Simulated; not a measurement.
## ZnF2 (model structure): second-harmonic generation and kin

How strongly does ZnF2 (model structure) double the frequency of light? The cell was made here by substitution or stacking, whether or not such a phase is known.

Calculated with an electronic-structure code; DFT, PBE, plane-wave PAW, default files, scalar-relativistic, independent-particle optical response without local fields.

### 1. Set-up

The cell holds 3 atoms: 1 Zn and 2 F. Its edges and angles: a = 2.781 Å, b = 2.781 Å, c = 27.809 Å, α = 90.0°, β = 90.0°, γ = 90.0°. All Cl replaced by F in a single layer of ZnCl2. Vacuum lies along c. The height across the vacuum is the one that the program set for its solve, not the one typed.

As a file:

```cif
data_structure
_symmetry_space_group_name_H-M 'P 1'
_symmetry_Int_Tables_number 1
_cell_length_a 2.7807
_cell_length_b 2.7807
_cell_length_c 27.8094
_cell_angle_alpha 90.000
_cell_angle_beta 90.000
_cell_angle_gamma 90.000
_cell_volume 215.03
loop_
_atom_site_label
_atom_site_type_symbol
_atom_site_fract_x
_atom_site_fract_y
_atom_site_fract_z
_atom_site_occupancy
Zn1 Zn 0.00000 0.00000 0.33563 1
F2 F 0.50000 0.00000 0.37168 1
F3 F 0.00000 0.50000 0.29959 1
```

### 2. Relaxation

The structure was built or cut out here, so it is relaxed before any spectrum is computed.

This step: DFT, PBE, plane-wave PAW, default files, scalar-relativistic, relaxation.

Input file input.yaml:

```yaml
crystal:
  lattice:
    - [2.78067485, 0.0, 0.0]
    - [0.0, 2.78067485, 0.0]
    - [0.0, 0.0, 18.6675]
  atoms:
    - { symbol: Zn, position: [0.0, 0.0, 0.5] }
    - { symbol: F, position: [0.5, 0.0, 0.55369536] }
    - { symbol: F, position: [0.0, 0.5, 0.44630464] }
  periodic: [true, true, false]
kpoints:
  mp_grid: { grid: [8, 8, 1] }
scf:
  occupations: { method: fermi_dirac, width: 0.05 }
hamiltonian:
  xc: pbe
  pseudopotentials: { kind: paw }
output:
  forces: true
  stress: true
relax:
  f_tol: 0.02
  max_steps: 50
  cell: {}
```

Started as:

```
$ dft run input.yaml --threads 4 --pin off --max-ram 8192MiB --backend cpu --events-out ev --progress --plain --runs-dir out
```

Numbers of over 12 decimals in the logs are rounded to 6 here.

Output:

```text
[...]
--- Relaxed structure (12 steps of the walk, 12 accepted, 4 SCFs on fresh bases) ---
  F+E_penalty+E_count = -4936.71081003 eV   max|allowed force component| = 6.079e-4 eV/Å   (the final SCF, on the basis selected at the relaxed cell)
  cell:  # Å, volume = 322.5915 Å³
    - [3.405888, 0, 0]
    - [0, 3.405888, 0.0]
    - [0, 0.0, 27.809433]
  atoms:
    - { symbol: Zn, position: [0, 0, 0.335633] }
    - { symbol: F, position: [0.5, 0, 0.368630] }
    - { symbol: F, position: [0, 0.5, 0.302635] }
[key lines of the parts left out:]
SCF converged after 6 iterations
Free energy (F): -4936.710810 eV
Fermi energy:    -6.435438 eV
P = ½ c Tr σ = 0.0136 N/m
```

It took 19 s on 4 threads of AMD EPYC 7B13 (Zen 3), shared host; peak memory 0.59 GiB.

With the open boundary the program solves in a cell lengthened to 27.8 Å along the normal; volumes below are of that cell.

Step by step:

| step | energy less that of the first step (eV) | largest force component (eV/Å) | volume (Å³) |
| --- | --- | --- | --- |
| 1 | 0.0000 | 5.2939 | 215.03 |
| 2 | -1.2569 | 2.5286 | 236.50 |
| 3 | -1.7670 | 0.7668 | 259.00 |
| 4 | -1.8178 | 0.2054 | 268.08 |
| 5 | -1.8216 | 0.0745 | 267.87 |
| 6 | -1.8237 | 0.0034 | 266.30 |
| 7* | -1.9968 | 0.0365 | 266.30 |
| 8 | -2.0763 | 0.0454 | 283.82 |
| 9 | -2.0896 | 0.0755 | 308.42 |
| 10 | -2.0944 | 0.0178 | 305.87 |
| 11* | -2.1604 | 0.0014 | 305.87 |
| 12 | -2.1652 | 0.0001 | 315.08 |
| 13 | -2.1627 | 0.0036 | 320.70 |
| 14* | -2.1745 | 0.0006 | 320.70 |
| 15 | -2.1736 | 0.0009 | 322.59 |
| 16* | -2.1747 | 0.0006 | 322.59 |

Relaxation steps marked * repeat the geometry before them on a plane-wave basis chosen anew for their cell, so energy and pressure can jump there.

The run keeps the 8 symmetry operations that it works with, so distortions that break them were not tested.

| cell as run | before | after | change |
| --- | --- | --- | --- |
| a (Å) | 2.781 | 3.406 | +22.5 % |
| b (Å) | 2.781 | 3.406 | +22.5 % |

The atoms that moved most (Å, along periodic axes as changes of fractional coordinates times the final cell, across vacuum about the mean position):

| atom | dx | dy | dz | length |
| --- | --- | --- | --- | --- |
| F3 | 0.000 | 0.000 | 0.085 | 0.085 |
| F2 | 0.000 | 0.000 | -0.085 | 0.085 |

Final coordinates:

```xyz
3
Lattice="3.4059 0.0000 0.0000 0.0000 3.4059 0.0000 0.0000 0.0000 27.8094" Properties=species:S:1:pos:R:3
Zn    0.0000    0.0000    9.3337
F     1.7029    0.0000   10.2514
F     0.0000    1.7029    8.4161
```

The relaxation ends with a largest force component of 6.1e-4 eV/Å.

### 3. Ground state and bands

First the ground state: is it a metal or has it a gap?

This step: DFT, PBE, plane-wave PAW, default files, scalar-relativistic, ground state.

Input file input.yaml:

```yaml
crystal:
  lattice:
    - [3.4058883835, 0.0, 0.0]
    - [0.0, 3.4058883835, 0.0]
    - [0.0, 0.0, 16.84]
  atoms:
    - { symbol: Zn, position: [0.0, 0.0, 0.5] }
    - { symbol: F, position: [0.5, 0.0, 0.5544917512] }
    - { symbol: F, position: [0.0, 0.5, 0.4455082488] }
kpoints:
  mp_grid: { grid: [7, 7, 1] }
  band_path:
    path: [[0.5, 0.5, 0.0], [0.0, 0.0, 0.0], [0.0, 0.5, 0.0], [0.5, 0.5, 0.0]]
    npoints: 20
scf:
  occupations: { method: fermi_dirac, width: 0.05 }
  n_extra_bands: 7
hamiltonian:
  xc: pbe
  pseudopotentials: { kind: paw }
output:
  forces: true
  stress: true
  populations: true
  write_bands: true
  write_density: true
  write_potential: true
  elf: true
  volumetric_format: npy
```

Output:

```text
[...]
Crystal: 3 atoms, lattice volume = 195.345 Å³
Basis set: ecut = 420 eV, 3829 PW (Γ), exchange–correlation on 48×48×240 points (8 copies of the dense FFT grid, shifted against one another)
Bands: 20, of which v1, the nominal top of the filled ones, is band 13 counted from 1 (12 counted from 0)
[...]
k-points: 10 of 49
[...]
SCF 1 converged in 6 iterations: F = -4936.710755 eV  dr2 = 1.39e-8
[...]
SCF converged after 6 iterations
Free energy (F): -4936.710755 eV
[...]
Fermi energy:    -4.286901 eV
[...]
```

Wall time 2.5 s (4 threads); peak memory 0.53 GiB.

Read-outs, printed or worked out from the files:

* free energy: -4936.7108 eV
* Fermi energy: -4.287 eV
* gap by band count: 4.455 eV
* electrons: 26
* symmetry operations: 8
* gap on the k-mesh: 4.455 eV
* gap on the path: 4.454 eV
* least direct gap on the path: 4.562 eV

There is a gap, 4.45 eV on the path.

### 4. Spectrum

The spectrum is a sum over vertical transitions between filled and empty bands at the fixed density, so many empty bands are needed.

This step: DFT, PBE, plane-wave PAW, default files, scalar-relativistic, independent-particle optical response without local fields.

input.yaml, the sections that differ from step 3:

```yaml
kpoints:
  mp_grid: { grid: [7, 7, 1] }
scf:
  occupations: { method: fixed }
output:
  optics:
    e_range: [0, 15]
    de: 0.05
    sigma: 0.1
    nscf_kmesh: { grid: [18, 18, 1] }
    bands: { spectra_wanted_up_to: 15 }
# crystal, hamiltonian: as in step 3
```

Output:

```text
[...]
Crystal: 3 atoms, lattice volume = 195.345 Å³
Basis set: ecut = 420 eV, 3829 PW (Γ)
Bands: 17, of which v1, the nominal top of the filled ones, is band 13 counted from 1 (12 counted from 0)
Symmetry: 8 space group operations
[...]
k-points: 10 of 49
[...]
SCF iter   1: F=—  HF=-4936.711522 eV  |F-HF|=—  |Δ(HF+E_count)|=         —  Δρ=1.08e-3  dr2=5.18e-3  ethr=1.77e-3  ⟨swp⟩=5.0  Hψ=805  notcnv=0  defer=12
[...]
SCF iter   9: F=-4936.710861 eV  HF=-4936.710861 eV  |F-HF|=9.09e-12  |Δ(HF+E_count)|=  5.91e-10  Δρ=5.22e-8  dr2=3.66e-12  ethr=1.00e-12  ⟨swp⟩=8.5  Hψ=702  notcnv=0
SCF 1 converged in 9 iterations: F = -4936.710861 eV  dr2 = 3.66e-12
[...]
NSCF: frozen V_eff on 55 k-points
[...]
output.optics: what the bands over the 38 summed would add to eps1, eps2 and the energy-loss function is held between a lower and an upper bound (9 Lanczos steps). eps1, eps2 and their loss function (loss_summed_bands) are given on every row as the summed bands alone make them. Along an axis, on a row where the two bounds hold the loss function to about 1 % of the greater of itself and 0.5 % of |1/eps|, its cell (loss_completed) is given, with the completed eps1 and eps2 that it is formed of (a cell that is left empty reads nan in the table and null in the record). The two bounds hold it so along every axis on all 301 rows up to 15.000 eV. [rest of the remark cut]
SCF converged after 9 iterations
Free energy (F): -4936.710861 eV
[...]
Internal energy: -4936.710861 eV  (E = F + TS)
E sigma→0 (E₀):  -4936.710861 eV
Fermi energy:    -6.576139 eV
[...]
--- Band table (eV; the first three rows and the last of 10) ---
  k-point 0: bands = [... 9 lower, -7.9989, -6.7715, -6.7715, -6.6831, -2.1210, 0.9012, 2.0257, 2.8176]
  k-point 1: bands = [... 9 lower, -7.9913, -7.0073, -6.8000, -6.6024, -1.7218, 1.1851, 2.2805, 3.0964]
  k-point 2: bands = [... 9 lower, -7.6771, -7.2795, -6.8905, -6.6148, -0.7428, 1.9609, 3.0273, 3.8676]
  k-point 9: bands = [... 9 lower, -8.1585, -7.5524, -7.3321, -7.3149, 2.4669, 3.7587, 4.1628, 5.4716]
```

The job ended after 18 s (4 threads; peak memory 0.96 GiB; 68 s of CPU time).

Read-outs, printed or worked out from the files:

| Property | Result |
| --- | --- |
| static polarisability along x | 0.4280 Å |
| onset (0.5 % absorbance, or the direct gap if higher) | 4.605 eV |
| strongest absorbance peak | 11.03 eV |
| peak absorbance | 4.645 % |
| least direct gap on the mesh | 4.562 eV |
| bands summed | 38 |
| spectra valid up to | 19.08 eV |
| program's estimate of the k-sum error in Im epsilon | 0.06 % |
| electrons in the f-sum | 5.547 |

The absorbance of the free sheet, E ∥ x or y by photon energy; read off at these points:

photon energy (eV), absorbance of the free sheet, E ∥ x or y (%) and a bar:
```
    4.250       0.00 
    4.500       0.08 
    4.750       1.26 ########
    4.800       1.31 ########
    5.000       1.24 ########
    5.250       1.15 #######
    5.500       1.07 #######
    5.750       1.00 ######
    6.000       0.95 ######
    6.250       0.92 ######
    6.500       0.90 ######
    6.750       0.90 ######
    7.000       0.91 ######
    7.250       0.96 ######
    7.500       1.05 #######
    7.750       1.53 ##########
    7.900       1.85 ############
    8.000       1.66 ###########
    8.250       1.26 ########
    8.500       1.17 ########
    8.750       1.56 ##########
    9.000       2.42 ################
    9.250       3.26 #####################
    9.500       2.99 ###################
    9.750       3.01 ###################
   10.000       2.84 ##################
   10.250       2.94 ###################
   10.500       2.94 ###################
   10.750       3.28 #####################
   11.000       4.58 ##############################
   11.050       4.63 ##############################
   11.250       3.71 ########################
   11.500       3.83 #########################
   11.750       3.94 #########################
   12.000       3.13 ####################
   12.250       2.83 ##################
   12.500       3.01 ###################
   12.750       3.09 ####################
   13.000       2.97 ###################
   13.250       2.74 ##################
   13.500       3.23 #####################
   13.750       3.12 ####################
   14.000       3.30 #####################
   14.250       3.52 #######################
   14.400       4.31 ############################
   14.500       3.95 ##########################
   14.750       3.78 ########################
   15.000       4.61 ##############################
```

### 5. Second-order susceptibility

Perturbation theory gives the static χ(2) as a third derivative of the energy, with local fields and without empty bands; it vanishes with a centre of inversion.

This step: DFT, PBE, plane-wave PAW, default files, scalar-relativistic, static second-order response by perturbation theory.

input.yaml, the sections that differ from step 4:

```yaml
crystal:
  lattice:
    - [3.4058883835, 0.0, 0.0]
    - [0.0, 3.4058883835, 0.0]
    - [0.0, 0.0, 16.84]
  atoms:
    - { symbol: Zn, position: [0.0, 0.0, 0.5] }
    - { symbol: F, position: [0.5, 0.0, 0.5544917512] }
    - { symbol: F, position: [0.0, 0.5, 0.4455082488] }
  periodic: [true, true, false]
dielectric:
  raman: true
# kpoints, scf, hamiltonian: as in step 4
# output: removed
```

Output:

```text
[...]
Crystal: 3 atoms, lattice volume = 318.661 Å³
Basis set: ecut = 420 eV, 6231 PW (Γ), exchange–correlation on 48×48×384 points (8 copies of the dense FFT grid, shifted against one another)
Bands: 17, of which v1, the nominal top of the filled ones, is band 13 counted from 1 (12 counted from 0)
[...]
k-points: 25 of 49 (irreducible under 1 space group operation, time reversal used)
[...]
SCF 1 converged in 8 iterations: F = -4936.710706 eV  dr2 = 6.30e-11
[...]
DFPT response loops at Γ: preconditioner auto → none (the input reference at scf.mixing.eps_inf says where Resta's filter doesn't serve); β = 0.50; Broyden in place of MSR1
[...]
Bands: 14, of which v1, the nominal top of the filled ones, is band 13 counted from 1 (12 counted from 0)
k-points: 16 of 64 (irreducible under 4 space group operations)
[...]
SCF 1 converged in 7 iterations: F = -4936.711105 eV  dr2 = 3.52e-12
[...]
SCF converged after 8 iterations
Free energy (F): -4936.710706 eV
[...]
Fermi energy:    -8.731466 eV
[...]
ε∞ (high-frequency dielectric tensor):
[...]
α∞ (the layer's polarisability for a field applied outside it; Å, Gaussian; ε∞ is over the cell's 27.471 Å):
[...]
```

Elapsed: 98 s, on 4 threads; peak memory 1.9 GiB.

Numbers from this step:

| Item | Value |
| --- | --- |
| largest chi(2) component at low energy | 0.06651 nm pm/V |

Static second-order susceptibility; symmetry ties some of these components together, cell value times cell height. Chi2, by row:

| component | χ(2) (nm·pm/V) |
| --- | --- |
| xxz | -0.07 |
| yyz | 0.07 |

### 6. What came out

```
gap on the path                                                      : 4.45 eV
least direct gap on the path                                         : 4.56 eV
static polarisability along x                                        : 0.428 Å
onset (0.5 % absorbance, or the direct gap if higher)                : 4.60 eV
strongest absorbance peak                                            : 11.0 eV
peak absorbance                                                      : 4.65 %
largest chi(2) component at low energy (second-order susceptibility) : 0.0665 nm pm/V
```

In words: The largest component at low energy is 0.0665 nm pm/V. In the base spectrum excitons and phonon-assisted transitions are missing, and so are local fields; PBE gaps are as a rule too small, which pulls the onset down and the polarisability up. In the base run ε includes the program's bounded estimate of what the bands above those summed add. In the base run the cell is 16.8 Å high, and the in-plane polarisability is (ε − 1) times that height over 4π; a run in another cell uses its own height.

[Logs are printed without paths, hosts, clocks, repeated set-up lines and the standing remarks that a program may print on its own settings, such as how far it seeks lower states.]

[Hosts, paths, dates, database ids (printed as entryN), source tags and the programs' standing remarks are cut or masked in the printed files.]
